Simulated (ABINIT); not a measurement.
# WN2 (P-6m2): G0W0 in ABINIT against the plane-wave cutoff

Aim: move the plane-wave cutoff of a G0W0 run on WN2 (P-6m2) over a wide range.

Calculated with ABINIT 10.8.3; LDA and many-body steps on it, plane waves.

## (1) Starting point

It takes space group P-6m2 (No. 187, hexagonal). Conventional cell: a = 2.916 Å, b = 2.916 Å, c = 3.901 Å, α = 90.00°, β = 90.00°, γ = 120.00°. Nearest to W lie 6 N at 2.09 Å. N has 1 N at 1.42 Å and 3 W at 2.09 Å nearest. Farther neighbours and most contacts between anions are not listed.

Coordinates:

```cif
data_structure
_symmetry_space_group_name_H-M 'P-6m2'
_symmetry_Int_Tables_number 187
_cell_length_a 2.9164
_cell_length_b 2.9164
_cell_length_c 3.9011
_cell_angle_alpha 90.000
_cell_angle_beta 90.000
_cell_angle_gamma 120.000
_cell_volume 28.74
loop_
_atom_site_label
_atom_site_type_symbol
_atom_site_symmetry_multiplicity
_atom_site_Wyckoff_symbol
_atom_site_fract_x
_atom_site_fract_y
_atom_site_fract_z
_atom_site_occupancy
W1 W 1 f 0.66667 0.33333 0.50000 1
N1 N 2 g 0.00000 0.00000 0.81825 1
```

The cell and positions are those that the Materials Project relaxed with its own functionals (PBE, PBE+U or r2SCAN), kept fixed. Spin-orbit coupling is left out unless a step names it.

## (2) Empty states on the mesh, 3×3×4 mesh, 66 bands

This step: ABINIT 10.8.3; DFT, LDA, plane waves, norm-conserving pseudopotentials.

The sums over transitions need many empty states on a uniform mesh; this step solves for them.

File run.abi:

```
acell 3*1.0 Angstrom
rprim 
  2.916411721865 -0.000000000017 0.000000000000
  -1.458205860918 2.525686639039 0.000000000000
  0.000000000000 0.000000000000 3.901108730000
ntypat 2
znucl 74 7
natom 3
typat 1 2 2
xred 
  0.666666666667 0.333333333333 0.500000000000
  0.000000000000 -0.000000000000 0.818249040000
  0.000000000000 -0.000000000000 0.181750960000
pp_dirpath "pseudos"
pseudos "W.upf, N.upf"
ecut 36
ngkpt 3 3 4
nshiftk 1
shiftk 0 0 0
kptopt 1
chksymbreak 0
irdden 1
istwfk *1
nband 66
prtvol 0
optdriver 6
gwr_task "HDIAGO"
paral_kgb 0
occopt 1
indata_prefix "in"
outdata_prefix "out"
tmpdata_prefix "tmp"
```

Started as:

```sh
$ OMP_NUM_THREADS=1 mpirun -n 4 abinit run.abi > log
```

Numbers of over 12 decimals in the logs are rounded to 6 here.

Log:

```text
.Version 10.8.3 of ABINIT. v10.8.2 released Aug 2026.

 Symmetries : space group P-6 m 2 (#187); Bravais hP (primitive hexag.)
[... echo of the input left out ...]
== DATASET  1 ==================================================================
-   mpi_nproc: 4, omp_nthreads: 1 (-1 if OMP is not activated)

--- !DatasetInfo
iteration_state: {dtset: 1, }
dimensions: {natom: 3, nkpt: 9, mband: 66, nsppol: 1, nspinor: 1, nspden: 1, mpw: 2041, }
cutoff_energies: {ecut:  36.0, pawecutdg:  -1.0, }
[...]
Indirect band gap semiconductor
 Fundamental gap:     1.260 (eV)
   VBM:    14.224 (eV) at k: [ 3.3333E-01,  3.3333E-01,  5.0000E-01]
   CBM:    15.484 (eV) at k: [ 3.3333E-01,  3.3333E-01,  0.0000E+00]
 Direct gap:         1.652 (eV) at k: [ 3.3333E-01,  3.3333E-01,  5.0000E-01]

== END DATASET(S) ==============================================================
================================================================================

 -outvars: echo values of variables after computation  --------
           etotal      0.0000000000E+00
            nband          66
             nkpt           9
          spgroup         187
 [... the other variables as echoed above ...]

 Calculation completed.
```

Elapsed: 25 s, on 4 MPI ranks of Arm Neoverse V1, shared host; peak memory 1.1 GiB; 99 s of CPU time.

Numbers from this step:

- gap: 1.260 eV
- k of the valence top: 0.3333, 0.3333, 0.5
- k of the conduction bottom: 0.3333, 0.3333, 0
- least direct gap: 1.652 eV
- k points computed: 9
- lowest point of the top converged band, above the valence top: 63.8131 eV

On this mesh the gap is 1.260 eV.

The density comes from a self-consistent run that is not shown.

## (3) Empty states on the mesh, 3×3×4 mesh, 27 bands

run.abi: that of step 2 with these lines changed.

```diff
@@ -15,3 +15,3 @@
 pseudos "W.upf, N.upf"
-ecut 36
+ecut 22
 ngkpt 3 3 4
@@ -21,10 +21,10 @@
 chksymbreak 0
+iscf -2
 irdden 1
 istwfk *1
-nband 66
+nband 27
+nbdbuf 4
+tolwfr 1e-09
+nstep 60
 prtvol 0
-optdriver 6
-gwr_task "HDIAGO"
-paral_kgb 0
-occopt 1
 indata_prefix "in"
```

Log:

```text
.Version 10.8.3 of ABINIT. v10.8.2 released Aug 2026.

 Symmetries : space group P-6 m 2 (#187); Bravais hP (primitive hexag.)
[... echo of the input left out ...]
== DATASET  1 ==================================================================
-   mpi_nproc: 4, omp_nthreads: 1 (-1 if OMP is not activated)

--- !DatasetInfo
iteration_state: {dtset: 1, }
dimensions: {natom: 3, nkpt: 9, mband: 27, nsppol: 1, nspinor: 1, nspden: 1, mpw: 966, }
cutoff_energies: {ecut:  22.0, pawecutdg:  -1.0, }
[...]
0.29961    0.44804    0.44804    0.48084    0.57313    0.57313    0.65378    0.68252
   0.68252    0.83814    1.04745    1.05408    1.10124    1.10124    1.18919    1.41322
   1.45319    1.49429    1.49452
 prteigrs : prtvol=0 or 1, do not print more k-points.

== END DATASET(S) ==============================================================
================================================================================

 -outvars: echo values of variables after computation  --------
            nband          27
             nkpt           9
          spgroup         187
 [... the other variables as echoed above ...]

 Calculation completed.
```

Run time: 3.2 s. Hardware: 4 MPI ranks; peak memory 0.22 GiB; 12 s of CPU time.

This step gave:

```yaml
gap: 1.239 eV
k_of_the_valence_top: 0.3333, 0.3333, 0.5
k_of_the_conduction_bottom: 0.3333, 0.3333, 0
least_direct_gap: 1.591 eV
k_points_computed: 9
lowest_point_of_the_top_converged_band_above_the_valence_top: 17.42 eV
```

On this mesh the gap is 1.239 eV.

## (4) Empty states on the mesh, 3×3×4 mesh, 27 bands

run.abi: that of step 3 with these lines changed.

```diff
@@ -15,3 +15,3 @@
 pseudos "W.upf, N.upf"
-ecut 22
+ecut 29
 ngkpt 3 3 4
```

Log:

```text
.Version 10.8.3 of ABINIT. v10.8.2 released Aug 2026.

 Symmetries : space group P-6 m 2 (#187); Bravais hP (primitive hexag.)
[... echo of the input left out ...]
== DATASET  1 ==================================================================
-   mpi_nproc: 4, omp_nthreads: 1 (-1 if OMP is not activated)

--- !DatasetInfo
iteration_state: {dtset: 1, }
dimensions: {natom: 3, nkpt: 9, mband: 27, nsppol: 1, nspinor: 1, nspden: 1, mpw: 1464, }
cutoff_energies: {ecut:  29.0, pawecutdg:  -1.0, }
[...]
0.29914    0.44549    0.44549    0.47964    0.57189    0.57189    0.65327    0.67931
   0.67931    0.83443    1.04661    1.05242    1.10080    1.10080    1.18793    1.41088
   1.45165    1.49043    1.49048
 prteigrs : prtvol=0 or 1, do not print more k-points.

== END DATASET(S) ==============================================================
================================================================================

 -outvars: echo values of variables after computation  --------
            nband          27
             nkpt           9
          spgroup         187
 [... the other variables as echoed above ...]

 Calculation completed.
```

It took 4 s on 4 MPI ranks; peak memory 0.23 GiB; 16 s of CPU time.

Numbers from this step:

| Item | Value |
| --- | --- |
| gap | 1.260 eV |
| k of the valence top | 0.3333, 0.3333, 0.5 |
| k of the conduction bottom | 0.3333, 0.3333, 0 |
| least direct gap | 1.645 eV |
| k points computed | 9 |
| lowest point of the top converged band, above the valence top | 17.41 eV |

On this mesh the gap is 1.260 eV.

## (5) Empty states on the mesh, 3×3×4 mesh, 27 bands

run.abi: that of step 4 with these lines changed.

```diff
@@ -15,3 +15,3 @@
 pseudos "W.upf, N.upf"
-ecut 29
+ecut 45
 ngkpt 3 3 4
```

Log:

```text
.Version 10.8.3 of ABINIT. v10.8.2 released Aug 2026.

 Symmetries : space group P-6 m 2 (#187); Bravais hP (primitive hexag.)
[... echo of the input left out ...]
== DATASET  1 ==================================================================
-   mpi_nproc: 4, omp_nthreads: 1 (-1 if OMP is not activated)

--- !DatasetInfo
iteration_state: {dtset: 1, }
dimensions: {natom: 3, nkpt: 9, mband: 27, nsppol: 1, nspinor: 1, nspden: 1, mpw: 2854, }
cutoff_energies: {ecut:  45.0, pawecutdg:  -1.0, }
[...]
0.29910    0.44521    0.44521    0.47938    0.57167    0.57167    0.65303    0.67886
   0.67886    0.83288    1.04649    1.05205    1.10071    1.10071    1.18767    1.41023
   1.45124    1.48972    1.48978
 prteigrs : prtvol=0 or 1, do not print more k-points.

== END DATASET(S) ==============================================================
================================================================================

 -outvars: echo values of variables after computation  --------
            nband          27
             nkpt           9
          spgroup         187
 [... the other variables as echoed above ...]

 Calculation completed.
```

The job ended after 5.9 s (4 MPI ranks; peak memory 0.25 GiB; 23 s of CPU time).

This step gave:

| Quantity | Value |
| --- | --- |
| gap | 1.260 eV |
| k of the valence top | 0.3333, 0.3333, 0.5 |
| k of the conduction bottom | 0.3333, 0.3333, 0 |
| least direct gap | 1.652 eV |
| k points computed | 9 |
| lowest point of the top converged band, above the valence top | 17.40 eV |

On this mesh the gap is 1.260 eV.

## (6) Screening, 3×3×4 mesh, 23 bands, screening to 106.1 eV

The RPA dielectric matrix is built and inverted for each q.

This step: RPA screening on LDA, plane waves, norm-conserving pseudopotentials.

run.abi: that of step 5 with these lines changed.

```diff
@@ -15,3 +15,3 @@
 pseudos "W.upf, N.upf"
-ecut 45
+ecut 22
 ngkpt 3 3 4
@@ -21,10 +21,11 @@
 chksymbreak 0
-iscf -2
-irdden 1
 istwfk *1
-nband 27
-nbdbuf 4
-tolwfr 1e-09
-nstep 60
-prtvol 0
+occopt 1
+irdwfk 1
+optdriver 3
+nband 23
+ecuteps 3.9
+inclvkb 2
+awtr 1
+symchi 1
 indata_prefix "in"
```

Log:

```text
.Version 10.8.3 of ABINIT. v10.8.2 released Aug 2026.

 Symmetries : space group P-6 m 2 (#187); Bravais hP (primitive hexag.)
[... echo of the input left out ...]
== DATASET  1 ==================================================================
-   mpi_nproc: 4, omp_nthreads: 1 (-1 if OMP is not activated)

--- !DatasetInfo
iteration_state: {dtset: 1, }
dimensions: {natom: 3, nkpt: 9, mband: 23, nsppol: 1, nspinor: 1, nspden: 1, mpw: 966, }
cutoff_energies: {ecut:  22.0, pawecutdg:  -1.0, }
electrons: {nelect:   2.40000000E+01, charge:   0.00000000E+00, occopt:   1.00000000E+00, tsmear:   1.00000000E-02, }

 SCREENING: Calculation of the susceptibility and dielectric matrices

 Based on a program developped by R.W. Godby, V. Olevano, G. Onida, and L. Reining.
 Incorporated in ABINIT by V. Olevano, G.-M. Rignanese, and M. Torrent.
.Using double precision arithmetic ; gwpc =  8

[... cell and pseudopotentials left out ...]
--------------------------------------------------------------------------------

 ==== K-mesh for the wavefunctions ====
 Number of points in the irreducible wedge :     9
[... list of points left out ...]
 Together with 12 symmetry operations and time-reversal symmetry
 yields    36 points in the full Brillouin Zone.

 ==== Q-mesh for the screening function ====
 Number of points in the irreducible wedge :     9
[... list of points left out ...]
 Together with 12 symmetry operations and time-reversal symmetry
 yields    36 points in the full Brillouin Zone.

 setmesh: FFT mesh size selected  =    15x   15x   24
          total number of points  =         5400

 vcoul_init : cutoff-mode = AUXILIARY_FUNCTION
 q-points for optical limit:   1
     1)      0.000010    0.000020    0.000030

- screening: taking advantage of time-reversal symmetry
- Maximum band index for partially occupied states nbvw = 12
- Remaining bands to be divided among processors   nbcw = 11
- Number of bands treated by each node ~2

 Number of electrons calculated from density =   24.0000; Expected =   24.0000
 average of density, n =  0.123765
 r_s =    1.2448
 omega_plasma =   33.9355 [eV]

 calculating chi0 at frequencies [eV] :
  1    0.000000E+00    0.000000E+00
  2    0.000000E+00    3.393554E+01

--------------------------------------------------------------------------------
  q-point number  1        q = ( 0.000000, 0.000000, 0.000000) [r.l.u.]
--------------------------------------------------------------------------------
[... chi0 elements left out ...]
 For q-point:  0.000010 0.000020 0.000030
  dielectric constant =  17.3142
  dielectric constant without local fields =  18.6515

  Average fulfillment of the sum rule on Im[epsilon] for q-point    1 :     25.96  [%]
[... wings left out ...]
  q-point number  2        q = ( 0.333333, 0.000000, 0.000000) [r.l.u.]
--------------------------------------------------------------------------------
[... chi0 elements left out ...]
  Average fulfillment of the sum rule on Im[epsilon] for q-point    2 :     43.70  [%]

 [... 7 further q-points ...]
```

Elapsed: 2.9 s, on 4 MPI ranks; peak memory 0.08 GiB; 11 s of CPU time.

This step gave:

* ε∞ with local fields, on this mesh, along the program's q direction: 17.31
* the same without local fields: 18.65
* plasma frequency: 33.94 eV
* plane waves in the screening matrix: 73

Local fields lower ε∞ by 7 %. On a Γ-centred mesh this coarse the value itself is usually too large, while a short band sum pulls it down.

## (7) 22 Ha

This step: G0W0 on LDA, plane waves, norm-conserving pseudopotentials.

run.abi: that of step 6 with these lines changed.

```diff
@@ -24,8 +24,19 @@
 irdwfk 1
-optdriver 3
+optdriver 4
 nband 23
+gwcalctyp 0
+ecutsigx 22
+symsigma 1
+nkptgw 3
+kptgw 
+  0.3333333333 0.3333333333 0.5000000000
+  0.3333333333 0.3333333333 0.0000000000
+  0.0000000000 0.0000000000 0.0000000000
+bdgw 
+  11 14
+  11 14
+  10 14
 ecuteps 3.9
-inclvkb 2
-awtr 1
-symchi 1
+irdscr 1
+ppmodel 1
 indata_prefix "in"
```

Log:

```text
.Version 10.8.3 of ABINIT. v10.8.2 released Aug 2026.

 Symmetries : space group P-6 m 2 (#187); Bravais hP (primitive hexag.)
[... echo of the input left out ...]
== DATASET  1 ==================================================================
-   mpi_nproc: 4, omp_nthreads: 1 (-1 if OMP is not activated)

--- !DatasetInfo
iteration_state: {dtset: 1, }
dimensions: {natom: 3, nkpt: 9, mband: 23, nsppol: 1, nspinor: 1, nspden: 1, mpw: 966, }
cutoff_energies: {ecut:  22.0, pawecutdg:  -1.0, }
electrons: {nelect:   2.40000000E+01, charge:   0.00000000E+00, occopt:   1.00000000E+00, tsmear:   1.00000000E-02, }

 SIGMA: Calculation of the GW corrections

 Based on a program developped by R.W. Godby, V. Olevano, G. Onida, and L. Reining.
 Incorporated in ABINIT by V. Olevano, G.-M. Rignanese, and M. Torrent.
.Using double precision arithmetic ; gwpc =  8

[... cell and pseudopotentials left out ...]
--------------------------------------------------------------------------------

 ==== K-mesh for the wavefunctions ====
 Number of points in the irreducible wedge :     9
[... list of points left out ...]
 Together with 12 symmetry operations and time-reversal symmetry
 yields    36 points in the full Brillouin Zone.

 ==== Q-mesh for screening function ====
 Number of points in the irreducible wedge :     9
[... list of points left out ...]
 Together with 12 symmetry operations and time-reversal symmetry
 yields    36 points in the full Brillouin Zone.

 vcoul_init : cutoff-mode = AUXILIARY_FUNCTION
 q-points for optical limit:   1
     1)      0.000010    0.000020    0.000030
 setmesh: FFT mesh size selected  =    24x   24x   32
          total number of points  =        18432

 Number of electrons calculated from density =   24.0000; Expected =   24.0000
 average of density, n =  0.123765
 r_s =    1.2448
 omega_plasma =   33.9355 [eV]

 === KS Band Gaps ===
  >>>> For spin  1
   Minimum direct gap =   1.5911 [eV], located at k-point      :   0.3333  0.3333  0.5000
   Fundamental gap    =   1.2388 [eV], Top of valence bands at :   0.3333  0.3333  0.5000
                                       Bottom of conduction at :   0.3333  0.3333  0.0000
 SIGMA fundamental parameters:
 PLASMON POLE MODEL  1
 number of plane-waves for SigmaX                  945
 number of plane-waves for SigmaC and W             73
 number of plane-waves for wavefunctions           945
 number of bands                                    23
 number of independent spin polarizations            1
 number of spinorial components                      1
 number of k-points in IBZ                           9
 number of q-points in IBZ                           9
 number of symmetry operations                      12
 number of k-points in BZ                           36
 number of q-points in BZ                           36
 number of frequencies for dSigma/dE                 9
 frequency step for dSigma/dE [eV]                0.25
 number of omega for Sigma on real axis              0
 max omega for Sigma on real axis  [eV]           0.00
 zcut for avoiding poles [eV]                     0.10

 EPSILON^-1 parameters (SCR file):
 dimension of the eps^-1 matrix on file             73
 dimension of the eps^-1 matrix used                73
 number of plane-waves for wavefunctions           945
 number of bands                                    23
 number of q-points in IBZ                           9
 number of frequencies                               2
 number of real frequencies                          1
 number of imag frequencies                          1

 matrix elements of self-energy operator (all in [eV])

 Perturbative Calculation

--- !SelfEnergy_ee
iteration_state: {dtset: 1, }
kpoint     : [   0.333,    0.333,    0.500, ]
spin       : 1
KS_gap     :    1.591
QP_gap     :    1.988
Delta_QP_KS:    0.397
data: !SigmaeeData |
     Band     E0 <VxcDFT>   SigX SigC(E0)      Z dSigC/dE  Sig(E)    E-E0       E
       11  10.623 -15.247 -17.908   3.646   0.810  -0.234 -14.449   0.798  11.421
       12  14.287 -17.969 -18.750   2.515   0.809  -0.236 -16.567   1.403  15.689
       13  15.878 -17.765 -12.296  -3.259   0.814  -0.228 -15.965   1.799  17.677
       14  16.090 -17.592 -12.518  -2.619   0.818  -0.223 -15.584   2.007  18.097

--- !SelfEnergy_ee
iteration_state: {dtset: 1, }
kpoint     : [   0.333,    0.333,    0.000, ]
spin       : 1
KS_gap     :    2.007
QP_gap     :    2.817
Delta_QP_KS:    0.810
data: !SigmaeeData |
     Band     E0 <VxcDFT>   SigX SigC(E0)      Z dSigC/dE  Sig(E)    E-E0       E
       11  12.863 -16.368 -17.247   2.445   0.816  -0.226 -15.091   1.278  14.141
       12  13.518 -17.711 -20.310   4.015   0.801  -0.248 -16.576   1.135  14.653
[...]
--- !SelfEnergy_ee
iteration_state: {dtset: 1, }
kpoint     : [   0.000,    0.000,    0.000, ]
spin       : 1
KS_gap     :    2.511
QP_gap     :    3.103
Delta_QP_KS:    0.592
data: !SigmaeeData |
     Band     E0 <VxcDFT>   SigX SigC(E0)      Z dSigC/dE  Sig(E)    E-E0       E
[...]
12  13.084 -16.544 -17.235   2.405   0.818  -0.223 -15.142   1.402  14.487
       13  15.596 -17.576 -12.697  -2.432   0.815  -0.227 -15.582   1.994  17.590
       14  15.596 -17.576 -12.697  -2.432   0.815  -0.227 -15.582   1.994  17.590

== END DATASET(S) ==============================================================
================================================================================

 -outvars: echo values of variables after computation  --------
           etotal      0.0000000000E+00
            nband          23
             nkpt           9
          spgroup         187
 [... the other variables as echoed above ...]

 Calculation completed.
```

Elapsed: 2.6 s, on 4 MPI ranks; peak memory 0.08 GiB; 10 s of CPU time.

This step gave:

```yaml
g0w0_gap_on_the_points_computed: 1.781 eV
starting_gap_on_the_mesh: 1.239 eV
k_of_the_valence_top: 0.3333, 0.3333, 0.5
k_of_the_conduction_bottom: 0.3333, 0.3333, 0
z_at_the_valence_top: 0.809
z_at_the_conduction_bottom: 0.818
least_direct_g0w0_gap_on_the_computed_points: 1.988 eV
```

(Part 1 of 2 ends here.)

[Paths, hosts, dates, memory and timing lines, banners, echoed tables and standing remarks are left out of the program output.]

[Logs are printed without paths, hosts, clocks, repeated set-up lines and the standing remarks that a program may print on its own settings, such as how far it seeks lower states.]

[Runs of the session that timed out or met a known fault of the program may be left out.]

[Hosts, paths, dates, database ids (printed as entryN), source tags and the programs' standing remarks are cut or masked in the printed files.]

[G0W0 gaps are taken among the corrected bands and points alone; a level outside them can change the order at an edge.]

[Where the unnamed code stands beside ABINIT at settings called matched, ABINIT's density can come from a denser mesh and the files from another edition; pairs whose starting gaps differed by over 0.03 eV were left out, so agreement reads better than it is.]
